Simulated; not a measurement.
# Bands by layer and vacuum level of bilayer SnO, part 2 of 4

Aim: the bands that angle-resolved photoemission would see on bilayer SnO, and the vacuum level. Spin–orbit coupling is left out of the bands unless a step names it.

DFT, LDA, plane-wave PAW, default files, scalar-relativistic.

So far, gap on the k-mesh (eV): step 2 (the crystal that the slab is cut from) 0.141.

## (3) Relaxing the atoms

System of this step: SnO. The cell holds 8 atoms: 4 Sn and 4 O. Its edges and angles: a = 3.799 Å, b = 3.799 Å, c = 22.134 Å, α = 90.0°, β = 90.0°, γ = 90.0°. It derives from SnO. How the cell was made: sheets cut from a layered crystal; 2 sheets. Regions: L1, 1 atom (1 Sn); L2, 2 atoms (2 O); L3, 1 atom (1 Sn); mid, 1 atom (1 Sn); rest, 3 atoms (2 O and 1 Sn). Vacuum lies along c.

The cut or typed positions aren't at rest, and spectra shift with geometry, so the relaxation comes first. A dispersion term is on, which sets the spacing of the sheets. Its parameters are those fitted for PBE, a rough choice beside LDA, which binds strongly by itself.

File input.yaml:

```yaml
crystal:
  lattice:
    - [3.7986, 0.0, 0.0]
    - [0.0, 3.7986, 0.0]
    - [0.0, 0.0, 22.13437104]
  atoms:
    - { symbol: Sn, position: [0.5, 0.0, 0.661160465] }
    - { symbol: O, position: [0.5, 0.5, 0.609350295] }
    - { symbol: O, position: [0.0, 0.0, 0.609350295] }
    - { symbol: Sn, position: [0.0, 0.5, 0.557540125] }
    - { symbol: Sn, position: [0.5, 0.0, 0.442459875] }
    - { symbol: O, position: [0.5, 0.5, 0.390649705] }
    - { symbol: O, position: [0.0, 0.0, 0.390649705] }
    - { symbol: Sn, position: [0.0, 0.5, 0.338839535] }
kpoints:
  mp_grid: { grid: [6, 6, 1] }
scf:
  occupations: { method: fermi_dirac, width: 0.02 }
  n_extra_bands: 8
hamiltonian:
  xc: lda
  pseudopotentials: { kind: paw }
  dispersion: d3bj
output:
  forces: true
  write_potential: true
  volumetric_format: []
relax:
  f_tol: 0.03
  max_steps: 45
  cell: { fix: [c, alpha, beta] }
```

Command:

```bash
dft run input.yaml --threads 4 --pin off --max-ram 12288MiB --backend cpu --events-out ev --progress --plain --runs-dir out
```

Numbers of over 12 decimals in the logs are rounded to 6 here.

The program printed:

```text
Warning: the engine holds no damping parameters fitted to this dispersion correction and functional, so the run takes those fitted to pbe (hamiltonian.dispersion, under Limitations)
[...]
Crystal: 8 atoms, lattice volume = 319.385 Å³
Basis set: ecut = 420 eV, 6257 PW (Γ)
Bands: 48, of which v1, the nominal top of the filled ones, is band 40 counted from 1 (39 counted from 0)
Symmetry: 16 space group operations
[...]
k-points: 10 of 36
[...]
SCF iter   1: F=—  HF=-25740.714510 eV  |F-HF|=—  |Δ(HF+E_count)|=         —  Δρ=1.00e-2  dr2=2.64e-1  ethr=1.77e-3  ⟨swp⟩=8.4  Hψ=2164  notcnv=0
[...]
SCF iter   7: F=-25740.648113 eV  HF=-25740.648113 eV  |F-HF|=2.68e-8  |Δ(HF+E_count)|=   1.60e-7  Δρ=3.07e-6  dr2=4.13e-8  ethr=1.25e-10  ⟨swp⟩=11.0  Hψ=3843  notcnv=0
SCF 1 converged in 7 iterations: F = -25740.648113 eV  dr2 = 4.13e-8
[...]
relax step   1: F+E_penalty+E_count = -25740.64811344 eV  Δ(F+E_penalty+E_count) = +0.000e0 eV  max|allowed force component| = 1.761e-1 eV/Å  Δτ_max = 0.0000 Å  P = -1.572 GPa  Ω = 319.385 Å³  fix = [c, alpha, beta]  reactions: c -0.931 GPa  (7 SCF iters, dr2 threshold 1.00e-7 eV, accepted)
Crystal: 8 atoms, lattice volume = 304.741 Å³
Basis set: ecut = 420 eV, 5969 PW (Γ)
[...]
iter 1 solved again at ethr=5.49e-4 eV; its pass at ethr=3.10e-3 eV (dr2=4.39e-1 eV) is discarded
[...]
SCF iter   7: F=-25740.769808 eV  HF=-25740.769808 eV  |F-HF|=1.00e-7  |Δ(HF+E_count)|=   1.14e-6  Δρ=9.38e-6  dr2=2.47e-7  ethr=1.00e-9  ⟨swp⟩=12.0  Hψ=4343  notcnv=0
SCF 2 converged in 7 iterations: F = -25740.769808 eV  dr2 = 2.47e-7
relax step   2: F+E_penalty+E_count = -25740.76980815 eV  Δ(F+E_penalty+E_count) = -1.217e-1 eV  max|allowed force component| = 6.314e-1 eV/Å  Δτ_max = 0.1925 Å  P = -0.505 GPa  Ω = 304.741 Å³  energy of the carried Pulay correction = +2.544e-2 eV  fix = [c, alpha, beta]  reactions: c -1.121 GPa  (7 SCF iters, dr2 threshold 8.00e-7 eV, accepted)
Crystal: 8 atoms, lattice volume = 307.849 Å³
Basis set: ecut = 420 eV, 6033 PW (Γ)
[...]
SCF iter   6: F=-25740.794724 eV  HF=-25740.794724 eV  |F-HF|=1.72e-9  |Δ(HF+E_count)|=   1.07e-6  Δρ=1.01e-5  dr2=1.92e-7  ethr=1.00e-9  ⟨swp⟩=12.3  Hψ=4135  notcnv=0
SCF 3 converged in 6 iterations: F = -25740.794724 eV  dr2 = 1.92e-7
relax step   3: F+E_penalty+E_count = -25740.79472426 eV  Δ(F+E_penalty+E_count) = -2.492e-2 eV  max|allowed force component| = 8.286e-2 eV/Å  Δτ_max = 0.0475 Å  P = -0.225 GPa  Ω = 307.849 Å³  energy of the carried Pulay correction = +1.994e-2 eV  fix = [c, alpha, beta]  reactions: c -0.281 GPa  (6 SCF iters, dr2 threshold 8.00e-7 eV, accepted)
[...]
relax step   4: F+E_penalty+E_count = -25740.79632989 eV  Δ(F+E_penalty+E_count) = -1.606e-3 eV  max|allowed force component| = 2.802e-2 eV/Å  Δτ_max = 0.0340 Å  P = -0.053 GPa  Ω = 308.165 Å³  energy of the carried Pulay correction = +1.939e-2 eV  fix = [c, alpha, beta]  reactions: c +0.030 GPa  (6 SCF iters, dr2 threshold 4.29e-7 eV, accepted)
[...]
relax step   5: F+E_penalty+E_count = -25740.79761369 eV  Δ(F+E_penalty+E_count) = -1.284e-3 eV  max|allowed force component| = 2.480e-3 eV/Å  Δτ_max = 0.0049 Å  P = +0.015 GPa  Ω = 307.559 Å³  energy of the carried Pulay correction = +2.045e-2 eV  fix = [c, alpha, beta]  reactions: c +0.045 GPa  (6 SCF iters, dr2 threshold 2.20e-8 eV, accepted)
[...]
relax step   6: F+E_penalty+E_count = -25740.78071500 eV  Δ(F+E_penalty+E_count) = +1.690e-2 eV  max|allowed force component| = 3.589e-3 eV/Å  Δτ_max = 0.0000 Å  P = -0.055 GPa  Ω = 307.559 Å³  fix = [c, alpha, beta]  reactions: c -0.002 GPa  stress off target by 8.23e-2 GPa on what of the cell is left free  SCF on the basis re-selected at this cell (its energy is not comparable with the rows above)  (7 SCF iters)
[...]
relax step   7: F+E_penalty+E_count = -25740.78194994 eV  Δ(F+E_penalty+E_count) = -1.235e-3 eV  max|allowed force component| = 4.381e-4 eV/Å  Δτ_max = 0.0033 Å  P = -0.003 GPa  Ω = 306.968 Å³  energy of the carried Pulay correction = +1.071e-3 eV  fix = [c, alpha, beta]  reactions: c -0.005 GPa  (6 SCF iters, dr2 threshold 1.69e-8 eV, accepted)
[...]
SCF iter   1: F=—  HF=-25740.780885 eV  |F-HF|=—  |Δ(HF+E_count)|=         —  Δρ=1.48e-5  dr2=1.07e-7  ethr=4.67e-7  ⟨swp⟩=4.2  Hψ=3673  notcnv=0
eigensolver tolerance schedule: the retry pair's looser diagonalisation over-reported the residual by 3500.39 of it (diagonalisation noise at 1.12 of the residual, at the tolerance the schedule requests for it); recorded, not acted on — ethr = c·dr2/N_el stays at c = 1.0e-1
[...]
SCF iter   2: F=—  HF=-25740.780681 eV  |F-HF|=—  |Δ(HF+E_count)|=   2.04e-4  Δρ=7.24e-6  dr2=6.54e-8  ethr=1.33e-10  ⟨swp⟩=4.0  Hψ=1372  notcnv=0
[...]
SCF iter   6: F=-25740.780681 eV  HF=-25740.780681 eV  |F-HF|=2.91e-11  |Δ(HF+E_count)|=  1.46e-11  Δρ=5.01e-8  dr2=2.35e-11  ethr=1.00e-12  ⟨swp⟩=9.3  Hψ=2827  notcnv=0
SCF 8 converged in 6 iterations: F = -25740.780681 eV  dr2 = 2.35e-11
relax step   8: F+E_penalty+E_count = -25740.78068089 eV  Δ(F+E_penalty+E_count) = +1.269e-3 eV  max|allowed force component| = 5.095e-4 eV/Å  Δτ_max = 0.0000 Å  P = -0.006 GPa  Ω = 306.968 Å³  fix = [c, alpha, beta]  reactions: c -0.006 GPa  stress off target by 5.36e-3 GPa on what of the cell is left free  SCF on the basis re-selected at this cell (its energy is not comparable with the rows above)  (6 SCF iters)
[...]
WARN: The output density's exchange-correlation potential varies sharply where the density is thin. Do not read a vacuum level from v_tot or v_xc, or from such a field of the output density. On a cell that repeats whose density bears no net charge and no dipole along the vacuum's axis use v_es (v_loc + v_h of the components); under efield.dipole_correction with no amplitude use v_es + v_field, which holds any externa [...]
SCF converged after 6 iterations
Free energy (F): -25740.780681 eV
[...]
Internal energy: -25740.780681 eV  (E = F + TS)
E sigma→0 (E₀):  -25740.780681 eV
Entropy (-TS):   -0.000000 eV (-0.000 meV/atom)
Fermi energy:    2.097000 eV
[...]
--- Forces (eV/Å), atoms counted from 1 ---
  atom   1  Sn    -0.00000000     0.00000000     0.00050950
  atom   2  O      0.00000000    -0.00000000     0.00016023
  atom   3  O      0.00000000    -0.00000000     0.00016023
  atom   4  Sn    -0.00000000     0.00000000    -0.00043165
  atom   5  Sn     0.00000000    -0.00000000     0.00043165
  atom   6  O     -0.00000000     0.00000000    -0.00016023
  atom   7  O     -0.00000000     0.00000000    -0.00016023
  atom   8  Sn     0.00000000    -0.00000000    -0.00050950
  max |Σ_I F_I| component: 5.55e-17 eV/Å
--- Stress (GPa, compression-positive) ---
       -0.005357       0.000000       0.000000
        0.000000      -0.005357      -0.000000
        0.000000      -0.000000      -0.006254
  P = ⅓ Tr σ = -0.0057 GPa (-0.057 kbar)
--- Band table (eV; the first three rows and the last of 10) ---
  k-point 0: bands = [... 36 lower, -1.1965, -1.1965, 0.2470, 1.8038, 3.7730, 3.8498, 4.3125, 5.0715, ... 4 higher]
  k-point 1: bands = [... 36 lower, -1.4069, -0.7011, 0.3302, 1.7474, 3.9401, 4.4631, 4.5288, 5.0028, ... 4 higher]
  k-point 2: bands = [... 36 lower, -1.4026, -0.1528, 0.4361, 0.7298, 4.0818, 4.3822, 4.7409, 5.7424, ... 4 higher]
  k-point 9: bands = [... 36 lower, -0.4928, -0.4928, 0.2295, 0.2295, 2.3998, 2.3998, 4.5971, 4.5971, ... 4 higher]
--- Relaxed structure (6 steps of the walk, 6 accepted, 2 SCFs on fresh bases) ---
  F+E_penalty+E_count = -25740.78068089 eV   max|allowed force component| = 5.095e-4 eV/Å   (the final SCF, on the basis selected at the relaxed cell)
  cell:  # Å, volume = 306.9679 Å³
    - [3.724028, 0, 0.0]
    - [0, 3.724028, 0.0]
    - [0.0, 0.0, 22.13437104]
  atoms:
    - { symbol: Sn, position: [0.5, 0, 0.654937] }
    - { symbol: O, position: [0.5, 0.500000, 0.602492] }
    - { symbol: O, position: [0, 0, 0.602492] }
    - { symbol: Sn, position: [0, 0.500000, 0.550147] }
    - { symbol: Sn, position: [0.5, 0, 0.449853] }
    - { symbol: O, position: [0.5, 0.500000, 0.397508] }
    - { symbol: O, position: [0, 0, 0.397508] }
    - { symbol: Sn, position: [0, 0.500000, 0.345063] }
```

Elapsed: 23 s, on 4 threads of Arm Neoverse V1, shared host; peak memory 0.69 GiB.

Step by step:

| step | energy less that of the first step (eV) | largest force component (eV/Å) | pressure (GPa) | volume (Å³) |
| --- | --- | --- | --- | --- |
| 1 | 0.0000 | 0.1761 | -1.57 | 319.38 |
| 2 | -0.1217 | 0.6314 | -0.50 | 304.74 |
| 3 | -0.1466 | 0.0829 | -0.22 | 307.85 |
| 4 | -0.1482 | 0.0280 | -0.05 | 308.16 |
| 5 | -0.1495 | 0.0025 | 0.02 | 307.56 |
| 6* | -0.1326 | 0.0036 | -0.06 | 307.56 |
| 7 | -0.1338 | 0.0004 | 0.00 | 306.97 |
| 8* | -0.1326 | 0.0005 | -0.01 | 306.97 |

Relaxation steps marked * repeat the geometry before them on a plane-wave basis chosen anew for their cell, so energy and pressure can jump there.

Forces are held to the 16 operations that the run works with; a distortion that breaks them can't arise in this run.

| cell as run | before | after | change |
| --- | --- | --- | --- |
| a (Å) | 3.799 | 3.724 | -2.0 % |
| b (Å) | 3.799 | 3.724 | -2.0 % |

The atoms that moved most (Å, along periodic axes as changes of fractional coordinates times the final cell, across vacuum about the mean position):

| atom | dx | dy | dz | length |
| --- | --- | --- | --- | --- |
| Sn4 | 0.000 | 0.000 | -0.164 | 0.164 |
| Sn5 | 0.000 | 0.000 | 0.164 | 0.164 |
| O3 | 0.000 | 0.000 | -0.152 | 0.152 |
| O2 | 0.000 | 0.000 | -0.152 | 0.152 |
| O7 | 0.000 | 0.000 | 0.152 | 0.152 |
| O6 | 0.000 | 0.000 | 0.152 | 0.152 |
| Sn8 | 0.000 | 0.000 | 0.138 | 0.138 |
| Sn1 | 0.000 | 0.000 | -0.138 | 0.138 |

Final coordinates:

```cif
data_structure
_symmetry_space_group_name_H-M 'P 1'
_symmetry_Int_Tables_number 1
_cell_length_a 3.7240
_cell_length_b 3.7240
_cell_length_c 22.1344
_cell_angle_alpha 90.000
_cell_angle_beta 90.000
_cell_angle_gamma 90.000
_cell_volume 306.97
loop_
_atom_site_label
_atom_site_type_symbol
_atom_site_fract_x
_atom_site_fract_y
_atom_site_fract_z
_atom_site_occupancy
Sn1 Sn 0.50000 0.00000 0.65494 1
O2 O 0.50000 0.50000 0.60249 1
O3 O 0.00000 0.00000 0.60249 1
Sn4 Sn 0.00000 0.50000 0.55015 1
Sn5 Sn 0.50000 0.00000 0.44985 1
O6 O 0.50000 0.50000 0.39751 1
O7 O 0.00000 0.00000 0.39751 1
Sn8 Sn 0.00000 0.50000 0.34506 1
```

Numbers from this step:

* free energy: -25740.7807 eV
* Fermi energy: 2.097 eV
* pressure: -0.005656 GPa
* gap on the k-mesh: 0.5959 eV
* ionisation potential, upper face: 4.649 eV
* upper vacuum level less the lowest empty level (Kohn–Sham affinity): 4.053 eV
* ionisation potential, lower face: 4.649 eV

The relaxation ends with a largest force component of 5.1e-4 eV/Å.

## (4) Bands by layer

This is the main run. States are solved along the surface zone's path and weighed by where they lie along the normal, since photoemission sees the top layers.

File input.yaml:

```yaml
crystal:
  lattice:
    - [3.7240277757, 0.0, 0.0]
    - [0.0, 3.7240277757, 0.0]
    - [0.0, 0.0, 22.13437104]
  atoms:
    - { symbol: Sn, position: [0.5, 0.0, 0.6549372539] }
    - { symbol: O, position: [0.5, 0.5, 0.6024915804] }
    - { symbol: O, position: [0.0, 0.0, 0.6024915804] }
    - { symbol: Sn, position: [0.0, 0.5, 0.5501468425] }
    - { symbol: Sn, position: [0.5, 0.0, 0.4498531575] }
    - { symbol: O, position: [0.5, 0.5, 0.3975084196] }
    - { symbol: O, position: [0.0, 0.0, 0.3975084196] }
    - { symbol: Sn, position: [0.0, 0.5, 0.3450627461] }
kpoints:
  mp_grid: { grid: [8, 8, 1] }
scf:
  occupations: { method: fermi_dirac, width: 0.02 }
  n_extra_bands: 9
hamiltonian:
  xc: lda
  pseudopotentials: { kind: paw }
output:
  forces: true
  write_potential: true
  volumetric_format: []
  efg: { contact_densities: true }
  dos:
    projected: true
    de: 0.05
    e_range: [-30, 12]
    method: { smearing: { sigma: 0.12, scheme: gaussian } }
  eigenstates:
    kpoints:
      - [0.5, 0.5, 0.0]
      - [0.475, 0.475, 0.0]
      - [0.45, 0.45, 0.0]
      - [0.425, 0.425, 0.0]
      - [0.4, 0.4, 0.0]
      - [0.375, 0.375, 0.0]
      # [... 40 more points ...]
      - [0.5, 0.42857143, 0.0]
      - [0.5, 0.46428571, 0.0]
    e_range: [-8.0, 6.0]
    unfold:
      supercell_matrix: [[1, 0, 0], [0, 1, 0], [0, 0, 1]]
      layers:
        axis: 3
        edges: [0.164348, 0.418943, 0.573781, 0.573881, 0.835651]
```

The program printed:

```text
[...]
Crystal: 8 atoms, lattice volume = 306.968 Å³
Basis set: ecut = 420 eV, 6001 PW (Γ)
Bands: 49, of which v1, the nominal top of the filled ones, is band 40 counted from 1 (39 counted from 0)
Symmetry: 16 space group operations
[...]
k-points: 15 of 64
[...]
SCF iter   1: F=—  HF=-25739.251988 eV  |F-HF|=—  |Δ(HF+E_count)|=         —  Δρ=1.01e-2  dr2=2.42e-1  ethr=1.77e-3  ⟨swp⟩=9.1  Hψ=3586  notcnv=0
[...]
SCF iter   8: F=-25739.188459 eV  HF=-25739.188459 eV  |F-HF|=2.27e-9  |Δ(HF+E_count)|=   1.43e-8  Δρ=1.25e-6  dr2=6.04e-9  ethr=1.25e-10  ⟨swp⟩=21.8  Hψ=6689  notcnv=0
SCF 1 converged in 8 iterations: F = -25739.188459 eV  dr2 = 6.04e-9
[...]
NSCF: frozen V_eff on 48 k-points
[...]
SCF converged after 8 iterations
Free energy (F): -25739.188459 eV
[...]
Internal energy: -25739.188459 eV  (E = F + TS)
E sigma→0 (E₀):  -25739.188459 eV
Entropy (-TS):   -0.000000 eV (-0.000 meV/atom)
Fermi energy:    2.118638 eV
[...]
--- Forces (eV/Å), atoms counted from 1 ---
  atom   1  Sn     0.00000000     0.00000000     0.09649849
  atom   2  O     -0.00000000     0.00000000     0.02163022
  atom   3  O      0.00000000     0.00000000     0.02163022
  atom   4  Sn     0.00000000     0.00000000     0.05523413
  atom   5  Sn     0.00000000     0.00000000    -0.05523413
  atom   6  O      0.00000000     0.00000000    -0.02163022
  atom   7  O     -0.00000000     0.00000000    -0.02163022
  atom   8  Sn    -0.00000000     0.00000000    -0.09649849
  max |Σ_I F_I| component: 1.11e-16 eV/Å
[...]
atom   1  Sn V_zz =   -20.226734   η = 0.0000   by run symmetry: allowed
            electrostatic potential = -8163.996920 V   contact ρ = 1231503.507012 e/Å³
  atom   2  O  V_zz =    +0.775118   η = 0.7980   by run symmetry: allowed
            electrostatic potential = -616.292753 V   contact ρ = 2126.690243 e/Å³
  atom   3  O  V_zz =    +0.775118   η = 0.7980   by run symmetry: allowed
            electrostatic potential = -616.292753 V   contact ρ = 2126.690243 e/Å³
  atom   4  Sn V_zz =   -18.288387   η = 0.0000   by run symmetry: allowed
            electrostatic potential = -8163.945635 V   contact ρ = 1231489.324464 e/Å³
  atom   5  Sn V_zz =   -18.288387   η = 0.0000   by run symmetry: allowed
            electrostatic potential = -8163.945635 V   contact ρ = 1231489.324464 e/Å³
  atom   6  O  V_zz =    +0.775118   η = 0.7980   by run symmetry: allowed
            electrostatic potential = -616.292753 V   contact ρ = 2126.690243 e/Å³
  atom   7  O  V_zz =    +0.775118   η = 0.7980   by run symmetry: allowed
            electrostatic potential = -616.292753 V   contact ρ = 2126.690243 e/Å³
  atom   8  Sn V_zz =   -20.226734   η = 0.0000   by run symmetry: allowed
            electrostatic potential = -8163.996920 V   contact ρ = 1231503.507012 e/Å³
--- Band table (eV; the first three rows and the last of 15) ---
  k-point 0: bands = [... 36 lower, -1.1971, -1.1971, 0.2467, 1.8034, 3.7727, 3.8495, 4.3123, 5.0711, ... 5 higher]
  k-point 1: bands = [... 36 lower, -1.3330, -0.8430, 0.2984, 1.8216, 3.9932, 4.2172, 4.4333, 4.7265, ... 5 higher]
  k-point 2: bands = [... 36 lower, -1.5097, -0.4281, 0.3941, 1.3349, 3.9563, 4.8098, 4.8999, 5.4078, ... 5 higher]
  k-point 14: bands = [... 36 lower, -0.4934, -0.4934, 0.2292, 0.2292, 2.3994, 2.3994, 4.5969, 4.5969, ... 5 higher]
```

Wall time 15 s (4 threads); peak memory 0.82 GiB.

Numbers from this step:

| Quantity | Value |
| --- | --- |
| free energy | -25739.1885 eV |
| Fermi energy | 2.119 eV |
| gap on the k-mesh | 0.5778 eV |
| share of occupied states in no projected shell | 0.0033 of the occupied states in the window |
| ionisation potential, upper face | 4.632 eV |
| upper vacuum level less the lowest empty level (Kohn–Sham affinity) | 4.054 eV |
| ionisation potential, lower face | 4.632 eV |

A(k,E), total over k along the path and E. Zero: valence-band maximum.

Ten even steps from '_' (0.0 eV⁻¹) to '@' (7.1 eV⁻¹), each cell a mean:
```
____..::....==++--::++==++++++--__..====..____..==..________
....::::==%%**--::..__________::++**--::..________----::....
--------::__..====::..::--::::--==::__..::====--______::----
==--::______::::++**++--..--========::..______..--------====
____..::----==--::::====--====::..::----::....::....________
______::::::__________..::..__________..::::::::--==::______
____::::..__________________________________________::--____
==--..________________________________________________..--==
__________________..::::::::::..____________________________
______________....______________....________________________
________..::::____________________..::______________________
========--::::::::::::::::::::::..::--++====================
@@%%**++----::::________________::::..__::----========++%%@@
==**##++==--====++**++======--::______....________..**%%**==
______----::______..==##%%%%##**++::::__________--##--______
________::::::::==++====----====++++--________++**__________
__________--++==::..::______::....--++++--::##--____________
......::------==....__________....__..++@@@@::____________..
##**++==..____..**::..______....::==++++++****++======++**##
....::::::::::::::==**####%%######**--::____..--======::....
______..::::--==--====--::::::::::::--..____________________
__________..--::..____________________----::________________
```
Columns: k along the path (Å⁻¹) from 0 to 2.88; rows upwards: E (eV) from -7.40 to 4.77.

(Continued in part 3 of 4.)

[Logs are printed without paths, hosts, clocks, repeated set-up lines and the standing remarks that a program may print on its own settings, such as how far it seeks lower states.]

[Hosts, paths, dates, database ids (printed as entryN), source tags and the programs' standing remarks are cut or masked in the printed files.]

[Maps of the electrostatic potential energy from the program leave out the sawtooth potential of an applied field or a dipole correction, so their vacuum need not be flat; work functions include it.]
